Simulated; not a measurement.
**The substitutional impurity N_O in Ba3V2O8 (R-3m) at charge −1**

Wanted: the geometry of N_O at charge −1 in Ba3V2O8 (R-3m), and the states that it brings. We take a cell of 52 host atoms with 1 O taken out and 1 N put in.

Main program and level: unnamed code; plane-wave PAW DFT, PBEsol; relaxation and single points of a defect supercell at fixed charge in a uniform background.

This is a report of a sequence of runs, with most program output left out.

## Step 1: The starting structure

The cell holds 52 atoms: 12 Ba, 8 V, 31 O and 1 N. Cell: a = 11.473 Å, b = 11.473 Å, c = 7.792 Å, α = 68.4°, β = 68.4°, γ = 60.0°. It derives from Ba3V2O8 (space group R-3m). Nearest the centre at fractional (0.380, 0.636, 0.696): N22 at 0.00 Å, V17 at 1.72 Å, Ba42 at 2.73 Å, Ba41 at 2.78 Å, O19 at 2.79 Å, O23 at 2.80 Å, O21 at 2.80 Å, Ba1 at 2.93 Å. The cell carries charge −1.

Screening for the image-charge correction: ε∞ = (4.01, 4.01, 4.07), ε0 = (36.75, 36.75, 11.05), computed on the host (DFPT, PBEsol).

The cell's shortest repeat is 7.8 Å.

## Step 2: Relaxation, PBEsol

The atoms start from small random displacements. Forces are taken at the zone centre alone. The cell holds 1 electron more than the neutral one, with a uniform background that keeps it neutral on the whole.

File qm1.relax/input.yaml:

```yaml
crystal:
  lattice:
    - [-5.73636774, 9.93568037, 0.0]
    - [-11.47273548, 0.0, 0.0]
    - [-2.86818387, 1.65594673, 7.05283613]
  atoms:
    - { symbol: Ba, position: [0.39751789, 0.39751789, 0.61489268] }
    - { symbol: Ba, position: [0.10248211, 0.10248211, 0.38510732] }
    - { symbol: Ba, position: [0.0, 0.0, 0.0] }
    - { symbol: V, position: [0.20357983, 0.20357983, 0.77852102] }
    - { symbol: V, position: [0.29642017, 0.29642017, 0.22147898] }
    - { symbol: O, position: [0.16346108, 0.16346108, 0.01923353] }
    - { symbol: O, position: [0.33653892, 0.33653892, 0.98076647] }
    - { symbol: O, position: [0.13603319, 0.37974176, 0.6963837] }
    - { symbol: O, position: [0.37974176, 0.13603319, 0.6963837] }
    - { symbol: O, position: [0.13603319, 0.13603319, 0.6963837] }
    - { symbol: O, position: [0.36396681, 0.12025824, 0.3036163] }
    - { symbol: O, position: [0.36396681, 0.36396681, 0.3036163] }
    - { symbol: O, position: [0.12025824, 0.36396681, 0.3036163] }
    - { symbol: Ba, position: [0.39751789, 0.89751789, 0.61489268] }
    - { symbol: Ba, position: [0.10248211, 0.60248211, 0.38510732] }
    - { symbol: Ba, position: [0.0, 0.5, 0.0] }
    - { symbol: V, position: [0.20357983, 0.70357983, 0.77852102] }
    - { symbol: V, position: [0.29642017, 0.79642017, 0.22147898] }
    - { symbol: O, position: [0.16346108, 0.66346108, 0.01923353] }
    - { symbol: O, position: [0.33653892, 0.83653892, 0.98076647] }
    - { symbol: O, position: [0.13603319, 0.87974176, 0.6963837] }
    - { symbol: "N", position: [0.37974176, 0.63603319, 0.6963837] }
    - { symbol: O, position: [0.13603319, 0.63603319, 0.6963837] }
    - { symbol: O, position: [0.36396681, 0.62025824, 0.3036163] }
    - { symbol: O, position: [0.36396681, 0.86396681, 0.3036163] }
    - { symbol: O, position: [0.12025824, 0.86396681, 0.3036163] }
    - { symbol: Ba, position: [0.89751789, 0.39751789, 0.61489268] }
    - { symbol: Ba, position: [0.60248211, 0.10248211, 0.38510732] }
    - { symbol: Ba, position: [0.5, 0.0, 0.0] }
    - { symbol: V, position: [0.70357983, 0.20357983, 0.77852102] }
    - { symbol: V, position: [0.79642017, 0.29642017, 0.22147898] }
    - { symbol: O, position: [0.66346108, 0.16346108, 0.01923353] }
    - { symbol: O, position: [0.83653892, 0.33653892, 0.98076647] }
    - { symbol: O, position: [0.63603319, 0.37974176, 0.6963837] }
    - { symbol: O, position: [0.87974176, 0.13603319, 0.6963837] }
    - { symbol: O, position: [0.63603319, 0.13603319, 0.6963837] }
    - { symbol: O, position: [0.86396681, 0.12025824, 0.3036163] }
    - { symbol: O, position: [0.86396681, 0.36396681, 0.3036163] }
    - { symbol: O, position: [0.62025824, 0.36396681, 0.3036163] }
    - { symbol: Ba, position: [0.89751789, 0.89751789, 0.61489268] }
    - { symbol: Ba, position: [0.60248211, 0.60248211, 0.38510732] }
    - { symbol: Ba, position: [0.5, 0.5, 0.0] }
    - { symbol: V, position: [0.70357983, 0.70357983, 0.77852102] }
    - { symbol: V, position: [0.79642017, 0.79642017, 0.22147898] }
    - { symbol: O, position: [0.66346108, 0.66346108, 0.01923353] }
    - { symbol: O, position: [0.83653892, 0.83653892, 0.98076647] }
    - { symbol: O, position: [0.63603319, 0.87974176, 0.6963837] }
    - { symbol: O, position: [0.87974176, 0.63603319, 0.6963837] }
    - { symbol: O, position: [0.63603319, 0.63603319, 0.6963837] }
    - { symbol: O, position: [0.86396681, 0.62025824, 0.3036163] }
    - { symbol: O, position: [0.86396681, 0.86396681, 0.3036163] }
    - { symbol: O, position: [0.62025824, 0.86396681, 0.3036163] }
  host:
    repeats: [2, 2, 1]
    atoms:
      - { symbol: Ba, position: [0.79503577, 0.79503577, 0.61489268] }
      - { symbol: Ba, position: [0.20496423, 0.20496423, 0.38510732] }
      # ... 11 more atoms of the perfect host
total_charge: -1
basis:
  ecutwfc: 420
  xc_grid: 2
hamiltonian:
  xc: pbesol
kpoints:
  mp_grid: { grid: [1, 1, 1] }
scf:
  occupations: { method: fixed }
  max_iter: 100
output:
  forces: true
  charged_corrections:
    epsilon: [4.01, 4.01, 4.07]
    static_epsilon: [36.75, 36.75, 11.05]
    defect_position: [0.378549, 0.636607, 0.696472]
relax:
  f_tol: 0.03
  max_steps: 80
  random_displacement: { seed: 309 }
checkpoint:
  write: "../qm1.relax.run"
  compress: false
  write_wavefunctions: true
  write_every: 100000
```

Run with:

```console
$ dft run input.yaml --threads 4 --pin off --max-ram 6594MiB --backend cpu --events-out ev --progress --plain --runs-dir out
```

Run time: 49 s. Hardware: 4 threads of Arm Neoverse V1, shared host; peak memory 1.1 GiB.

Step by step:

```csv
step,energy less that of the first step (eV),largest force component (eV/Å)
1,0.0000,4.5669
2,-1.7681,1.9824
3,-2.1674,0.3869
4,-2.3150,0.2444
5,-2.2224,0.3501
6,-2.3381,0.1162
7,-2.3403,0.0656
8,-2.3421,0.0275
9,-2.3421,0.0275
```

Relaxation step 5 was tried and not accepted.

The atoms that moved most (Å, from the sites as typed, ahead of the random displacement, the mean shift of all atoms taken out):

```csv
atom,dx,dy,dz,length
Ba42,0.018,-0.166,-0.039,0.172
Ba14,0.102,-0.050,0.002,0.114
O19,0.024,0.087,0.030,0.095
O32,0.080,-0.020,0.015,0.084
Ba1,-0.062,-0.054,0.008,0.082
N22,0.024,-0.046,-0.063,0.082
O23,0.072,-0.018,0.002,0.074
O25,-0.040,0.004,-0.059,0.072
```

The largest force component ends at 0.0275 eV/Å, within the tolerance of 0.03 eV/Å. The energy fell by 2.34 eV, counted from the randomly displaced start.

Neighbours of N22 at the end:

```csv
atom,distance (Å)
V17,1.686
Ba42,2.679
Ba41,2.752
O19,2.795
O23,2.796
O21,2.799
Ba1,2.828
Ba14,2.837
```

## Step 3: Single point on the relaxed structure

Defect states can disperse in a cell of this size, so the energy is taken again at a 2×2×2 shifted mesh, on the relaxed structure. This run also reports how far each state near the gap is spread.

The sampling is now a 2×2×2 shifted mesh.

File qm1.point/input.yaml:

```yaml
crystal:
  checkpoint: "../qm1.relax.run"
  host: checkpoint
total_charge: -1
basis:
  ecutwfc: 420
  xc_grid: 2
hamiltonian:
  xc: pbesol
kpoints:
  mp_grid: { grid: [2, 2, 2], shift: [0.5, 0.5, 0.5] }
scf:
  occupations: { method: fermi_dirac, width: 0.01 }
  max_iter: 100
output:
  forces: true
  eigenvalues: true
  charged_corrections:
    epsilon: [4.01, 4.01, 4.07]
    static_epsilon: [36.75, 36.75, 11.05]
    defect_position: [0.378549, 0.636607, 0.696472]
  eigenstates: { localisation: true }
  populations: true
  band_densities: [{ bands: [v1, v1] }, { bands: [c1, c1] }]
  write_density: true
  write_potential: true
  volumetric_format: npy
  elf: true
checkpoint:
  read: "../qm1.relax.run"
  write: "../qm1.point.run"
  compress: false
  write_wavefunctions: false
  write_every: 100000
```

Wall time 66 s (4 threads); peak memory 3.9 GiB; 4.2 min of CPU time.

Under PBEsol at a 2×2×2 shifted mesh the largest force component on this structure is 0.11 eV/Å, so it isn't at rest in these settings.

States next to the filling edge at the first k-point, on the run's own zero (eigenstates.tsv). The participation number counts the atoms that a state is spread over, of 52; bands count from 0.

```csv
spin,band,energy (eV),occupation,participation,largest share on,share
both,202,6.909,2.00,25.3,O32,0.07
both,203,6.965,2.00,21.2,O33,0.12
both,204,7.179,2.00,4.5,O19,0.38
both,205,7.564,2.00,3.0,N22,0.55
both,206,7.923,2.00,3.2,N22,0.53
both,207,8.236,2.00,3.0,N22,0.53
both,208,10.900,0.00,12.8,V44,0.17
both,209,10.925,0.00,13.1,V30,0.17
both,210,10.993,0.00,11.4,V44,0.18
both,211,11.080,0.00,12.6,V18,0.14
both,212,11.115,0.00,11.0,V44,0.18
```

Under PBEsol at the first k-point of a 2×2×2 shifted mesh, the highest filled state is spread over 3 of 52 atoms, and the lowest empty one, 2.66 eV above it, is spread over 13 of 52 atoms.

Valence electrons by atom (Löwdin), nearest atoms first, with the excess over far atoms of the same element, which can also hold differences between inequivalent host sites (the log counts sites from 0):

```csv
atom,distance from the centre (Å),electrons,excess
N22,0.07,6.077,-
V17,1.71,11.913,0.126
Ba42,2.61,8.228,-0.008
Ba41,2.77,8.241,0.005
O19,2.77,6.913,0.069
O21,2.82,6.952,0.108
Ba14,2.83,8.240,0.004
O23,2.84,6.955,0.111
```

Smooth density of the highest filled band in the ac plane at fractional y = 0.636, through the centre, with atoms of Ba and O and N within 0.45 Å of it.

Ten steps, logarithmic in the rise over the least value, from '0' (0.0 Å⁻³) to '9' (1.1 Å⁻³), each cell a mean:
```
00012324310000000000000000000000
00000000001110000000000000000000
00000000233332100000000000000000
00111001345654210000000000000000
01232000135886420000000000000000
00244000123798521001110000000000
00013310246886421001100000000000
00002310135897200000000000000000
00001110024676310000000000000000
00000000012344310000000000000000
00000000000122210000000000000000
00000000000001100000000000000000
00000000001100000000000000000000
00000000002320000000000000000000
00000000001221000000000000001000
00000000001220000000000000000000
00000011000110000000000000000000
00110122100000000000000000000000
01122354210000000000000000000000
01235586321000000000000000000000
00135587421000000000000000000000
```
Columns run along a (11.5 Å), rows up along c (7.8 Å). Atoms in or near the plane, at fractional coordinates: Ba at (0.11, 0.38), O at (0.17, 0.02), N at (0.38, 0.69), O at (0.13, 0.70), O at (0.36, 0.30), Ba at (0.60, 0.39), O at (0.66, 0.02), O at (0.88, 0.70), O at (0.64, 0.70), O at (0.87, 0.31).

Smooth density of the lowest empty band in the ac plane at fractional y = 0.636, through the centre, with atoms of Ba and O and N within 0.45 Å of it.

Ten steps, logarithmic in the rise over the least value, from '_' (0.00 × 1e-2 Å⁻³) to '@' (3.29 × 1e-2 Å⁻³), each cell a mean:
```
__________________________________________::--::________________
__________..__________________________..--======++--..__________
________..::::......__________......__..==######%%**--____......
________..::--::::::....______....::::::--##%%##%%##--..::::::..
____..--::..::----..__::::..____..--==**==--##@@@@**::==**==--..
____::====....::--::__::==--..__..::++####--++@@@@##::++%%**==::
..__..----::....::......----..____..--**##**::++##**::++##**--::
________......________..__..______....--++++--..::::__--**++::..
________________________________........::----..______::--==::..
....::..________________________..::::....::::::......::::--::..
..::----..____________________..::----::....::::::::::::::::::..
..::----::______....::....______..::--::..__....::--====--::::..
__::::::::..__....::----::..______....::::..__..::==++**++--::..
__::::..........::--++**++--..______....::::____::==##%%##==::..
....::::........::--****##++::........::::::....::==##%%%%**--..
..........__......::==**##++::....................--**%%%%**--::
......__________....::--==--..........____..........--====--::..
..____________________......____........__..::::................
__________________________________..::----------::..____________
________....::..__________________..::--++##**==::..____________
________..::::..____________________..::++####++::______________
```
Columns run along a (11.5 Å), rows up along c (7.8 Å). Atoms in or near the plane, at fractional coordinates: Ba at (0.11, 0.38), O at (0.17, 0.02), N at (0.38, 0.69), O at (0.13, 0.70), O at (0.36, 0.30), Ba at (0.60, 0.39), O at (0.66, 0.02), O at (0.88, 0.70), O at (0.64, 0.70), O at (0.87, 0.31).

ELF in the ac plane at fractional y = 0.636, through the centre, with atoms of Ba and O and N within 0.45 Å of it. It is the smooth field of the valence electrons, not physical close to the nuclei.

Ten even steps from '_' (0.02) to '@' (0.87), each cell a mean:
```
::____--##%%%%@@##--____==**##++..____--##%%@@%%##--____::==**++
..____..::==++++--::____..==**++..____..::--====--..______::====
____::::..__::::....::::....::::____::--....::::....::::..__....
__--**##++..==**--::**##++--..____::**##**::--**==..++##**--____
__++%%@@%%++--++==--##%%%%##==____++%%@@%%**--++==::##%%@@%%--__
__++@@%%**%%++::::--%%**++%%%%--__==@@%%++%%**::..::%%****@@##::
__--%%%%++##%%--..==%%++::##@@**__::%%@@++##%%==..::%%##++%%@@==
____++%%@@@@%%++..--%%@@##@@@@**..__--%%@@@@@@**....**@@@@@@@@==
____..--**%%##==....==##%%@@%%==..__..::++####==..__::++##%%**::
--**++--..::--..______::==++--..--**++--..::::..______..::--....
%%@@@@%%**::__________________--%%@@@@@@**::______....________--
@@@@##%%@@##..__..==++==::____==@@@@##%%@@##..__::++**++--____++
@@%%--::##@@==__--##@@%%##--__==@@%%::::%%@@==__--%%@@@@%%==__--
%%@@++::**@@##..--%%@@%%@@##::..%%@@++--##@@**..--%%%%##%%%%--..
--@@@@%%@@@@##..::%%%%==**@@**..--@@@@@@@@@@##..::%%%%++**@@**..
__--##%%%%%%++....**@@%%%%@@##::__--##%%%%##==....++%%%%%%@@##::
____..::::::..____::**%%@@%%##--____..::::::..____::**%%%%%%**::
____..--++++==::____..--++++--..____..--====--..____..--====--..
____==##@@@@@@##--__________________==##@@@@%%**::______________
____==%%@@##%%@@**..____......______==%%@@%%@@@@**..______....__
____::##@@##**@@%%--__..==++==::____::##@@%%%%@@##::____::--==::
```
Columns run along a (11.5 Å), rows up along c (7.8 Å). Atoms in or near the plane, at fractional coordinates: Ba at (0.11, 0.38), O at (0.17, 0.02), N at (0.38, 0.69), O at (0.13, 0.70), O at (0.36, 0.30), Ba at (0.60, 0.39), O at (0.66, 0.02), O at (0.88, 0.70), O at (0.64, 0.70), O at (0.87, 0.31).

(Part 1 of 2 ends here.)

[Logs are printed without paths, hosts, clocks, repeated set-up lines and the standing remarks that a program may print on its own settings, such as how far it seeks lower states.]

[Hosts, paths, dates, database ids (printed as entryN), source tags and the programs' standing remarks are cut or masked in the printed files.]

[A defect's name tells the site on which it was built; relaxed atoms can leave that site.]

[For some hosts the program warned that the k-mesh of the response run may be too coarse for force constants and the static dielectric constant; such warnings are not shown here.]
